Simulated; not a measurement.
# Heat capacity at 300 K and zero-point energy of zinc-blende MgS from three phonon band edges

## What is wanted

Zinc-blende MgS is metastable against the rocksalt form and is met mainly in epitaxial layers. A thermal model of such a layer needs its heat capacity near room temperature. A comparison of the two polymorphs needs its zero-point energy. Data for rocksalt MgS cannot simply be carried over, because the atoms there have six neighbours instead of four.

This memo asks whether three phonon frequencies suffice for both quantities: the top of the acoustic branches and the two edges of the optical branches.

## The model

In the harmonic approximation, a mode of wavenumber ν̃ has the mean energy

ε = hcν̃ [½ + 1/(eˣ − 1)], with x = hcν̃/(k_B T).

At fixed volume ν̃ is constant and dx/dT = −x/T. The heat capacity of the mode is therefore

dε/dT = k_B x²eˣ/(eˣ − 1)².

The cell holds two atoms and has three acoustic and three optical branches. Each group carries 3/2 modes an atom, and so half of the classical heat capacity 3R a mole of atoms.

**Acoustic part.** The Debye approximation gives all three branches the same linear dispersion, so the density of modes grows as ν̃². Cut off at ν̃_a and normalised to one, it is

g(ν̃) = 3ν̃²/ν̃_a³.

Averaging the heat capacity of a mode over g, with t = hcν̃/(k_B T) and x_a = hcν̃_a/(k_B T), gives

C_a = (3R/2) × 3I/x_a³, where I = ∫₀^{x_a} t⁴eᵗ/(eᵗ − 1)² dt.

**Optical part.** All optical modes are placed at one Einstein frequency. Two of the three branches are transverse. A rough rule from ionic crystals puts these at the lower edge and the longitudinal branch at the upper edge:

ν̃_E = (2ν̃₁ + ν̃₂)/3

C_o = (3R/2) x_E²e^{x_E}/(e^{x_E} − 1)², with x_E = hcν̃_E/(k_B T).

**Zero-point energy.** Each mode contributes ½hcν̃. The Debye average of ν̃ is

∫₀^{ν̃_a} ν̃ (3ν̃²/ν̃_a³) dν̃ = ¾ν̃_a.

With 3/2 modes an atom in each group,

Z = (3/2) hc (⅜ν̃_a + ½ν̃_E).

## Input

| quantity | symbol | value | unit | origin |
| --- | --- | --- | --- | --- |
| top of the acoustic branches | ν~_a | 279.3 | cm⁻¹ | computed [1] |
| bottom of the optical branches | ν~_1 | 306.5 | cm⁻¹ | computed [1] |
| top of the optical branches | ν~_2 | 420.5 | cm⁻¹ | computed [1] |
| temperature | T | 300 | K | chosen condition |
| highest second-lowest frequency over the computed wavevectors (about the top of the transverse acoustic branches) | ν~_TA | 157.4 | cm⁻¹ | computed [1] |
| arithmetic mean frequency of the whole spectrum | ⟨ν~⟩ | 242.9 | cm⁻¹ | computed [1] |

[1] Computed: unnamed code, DFT PBEsol, scalar-relativistic, plane waves, PAW.

Constants: hc/k_B = 1.4388 K per cm⁻¹; R = 8.3145 J/(mol K); 0.12398 meV per cm⁻¹.

The last two frequencies are not inputs to the estimate; they serve to trace its error. The starting structure was taken from the Materials Project and relaxed with PBEsol before the phonons were computed.

The runs behind the computed values (settings):

| task | program | k mesh | q mesh or supercell | cutoff | occupations | volume an atom (Å³) | gap on the mesh (eV) |
| --- | --- | --- | --- | --- | --- | --- | --- |
| phonons by linear response | unnamed code | 8×8×8 | 4×4×4 | 420 eV | fixed | 22.568 | 3.32 |

## Working

The reduced acoustic cut-off is

x_a = 1.4388 K per cm⁻¹ × 279.3 cm⁻¹ / 300 K = 1.340.

The integral is found by Simpson's rule with eight equal intervals from 0 to 1.340. The integrand behaves as t² near the origin and starts from zero.

Integrand t⁴eᵗ/(eᵗ − 1)² at 9 even points from 0 to the upper limit (arithmetic):

| t | integrand | Simpson weight |
| --- | --- | --- |
| 0 | 0 | 1 |
| 0.1675 | 0.02799 | 4 |
| 0.3350 | 0.1112 | 2 |
| 0.5025 | 0.2473 | 4 |
| 0.6700 | 0.4325 | 2 |
| 0.8375 | 0.6618 | 4 |
| 1.005 | 0.9291 | 2 |
| 1.173 | 1.228 | 4 |
| 1.340 | 1.549 | 1 |

Each integrand is multiplied by its weight, the products are added, and the sum is multiplied by a third of the step, 0.1675/3. This gives I = 0.7344; the rounded table entries may change the last digit by one. Then

C_a = 1.5 × 8.3145 × 3 × 0.7344 / 1.340³ = 11.42 J/(mol K).

For the optical part,

ν̃_E = (2 × 306.5 + 420.5)/3 = 344.5 cm⁻¹

x_E = 1.4388 × 344.5 / 300 = 1.652

C_o = 1.5 × 8.3145 × 1.652² × e^{1.652} / (e^{1.652} − 1)² = 9.984 J/(mol K).

The total heat capacity, a mole of atoms, is

C_V = 11.42 + 9.984 = 21.40 J/(mol K).

The zero-point energy an atom is

Z = 1.5 × 0.12398 meV per cm⁻¹ × (⅜ × 279.3 + ½ × 344.5) cm⁻¹

Z = 1.5 × 0.12398 × 277.0 = 51.51 meV.

## How good the estimate is

| quantity | estimate | reference | unit | estimate less reference |
| --- | --- | --- | --- | --- |
| heat capacity at 300 K, against the sum over the full harmonic spectrum | 21.40 | 21.94 (a) | J/(mol K) | −0.54 (−2.5 %) |
| zero-point energy an atom, against the sum over the full harmonic spectrum | 51.51 | 45.18 (a) | meV | +6.33 (+14.0 %) |

(a) Full calculation, as in [1].

The reference sums over the full harmonic spectrum of the same PBEsol calculation from which the edges were taken. The comparison therefore tests the simplified spectrum, not PBEsol.

The main error is the single acoustic cut-off. The top at 279.3 cm⁻¹ belongs to the longitudinal branch, while the transverse branches end near 157.4 cm⁻¹, which is 121.9 cm⁻¹ lower. These two branches hold a third of all modes, and a Debye average is three quarters of its cut-off. Giving them their own cut-off would lower the mean frequency by a quarter of the difference, or about 30 cm⁻¹. The model's mean of 277.0 cm⁻¹ exceeds the computed 242.9 cm⁻¹ by about 34 cm⁻¹, so this one correction accounts for most of the excess. In zero-point energy it is worth between 5 and 6 meV an atom.

The same correction explains the heat capacity. For small x,

x²eˣ/(eˣ − 1)² ≈ 1 − x²/12.

The Debye average of x² is 3x_a²/5, so the acoustic part falls short of its classical value by the fraction x_a²/20, or about 1 J/(mol K). Two thirds of this shortfall belongs to the transverse branches. With their lower cut-off it would shrink to about a third of its size, which raises C_V by roughly 0.5 J/(mol K), nearly the whole miss.

What remains of the excess in the mean frequency is small. The full calculation shows that it comes mainly from the optical rule, which puts the mean optical frequency slightly too high: the transverse branches lie mostly above the lower edge, but the longitudinal branch lies far below the upper one over most of the zone.

The heat capacity comes out better because at 300 K most of it is already classical and only the shortfall depends on the spectrum. The zero-point energy takes the full error of the mean frequency. At low temperature the model should not be used for heat capacity either: the sound speeds then govern it, and the top of the longitudinal branch does not fix them.

## Answer and remaining doubt

The three edges give a usable heat capacity but a poor zero-point energy. Where the full sums are at hand, 21.94 J/(mol K) and 45.18 meV an atom are the values to use.

These remain computed values. If all PBEsol frequencies were wrong by, say, 3 %, the zero-point energy would change by 3 % and the heat capacity by only about 1 %. Both are also harmonic values at the static volume. The heat capacity at constant pressure is somewhat larger, because the crystal also expands on heating.

Two cut-offs for the acoustic branches would remove most of the model's error at no further computing cost. Phonons at several volumes would supply the thermal expansion and the constant-pressure value. Raman spectra of a layer with known strain would test the computed zone-centre optical frequencies.

## Use in a design

For a short heat pulse that stays in the layer, the temperature rise is inversely proportional to the heat capacity. The three-edge value would overstate a small rise by about 2.5 %. That is acceptable where layer thickness or absorbed power is known to 5 %, but not in calorimetry aimed at 1 %.

The zero-point energy enters a polymorph comparison as a difference between two phases. An error of 6 meV an atom is tolerable if their static energies differ by several tens of meV. If they differ by 10 meV or less, full phonon sums are needed for both phases.

Wall times in the study that this comes from, which may hold more runs than are used here (PBEsol, MgS, 2 atoms, cutoff 420 eV), all on 4 threads of AMD EPYC 7R43 (Zen 3), shared host:

| run | k-mesh | q-mesh | runs | wall time |
| --- | --- | --- | --- | --- |
| cell relaxation | 6×6×6 | – | 2 | 2.4 to 3.3 s each |
| cell relaxation | 8×8×8 | – | 1 | 2.1 s |
| DFPT phonons | 8×8×8 | 4×4×4 | 1 | 85 s |
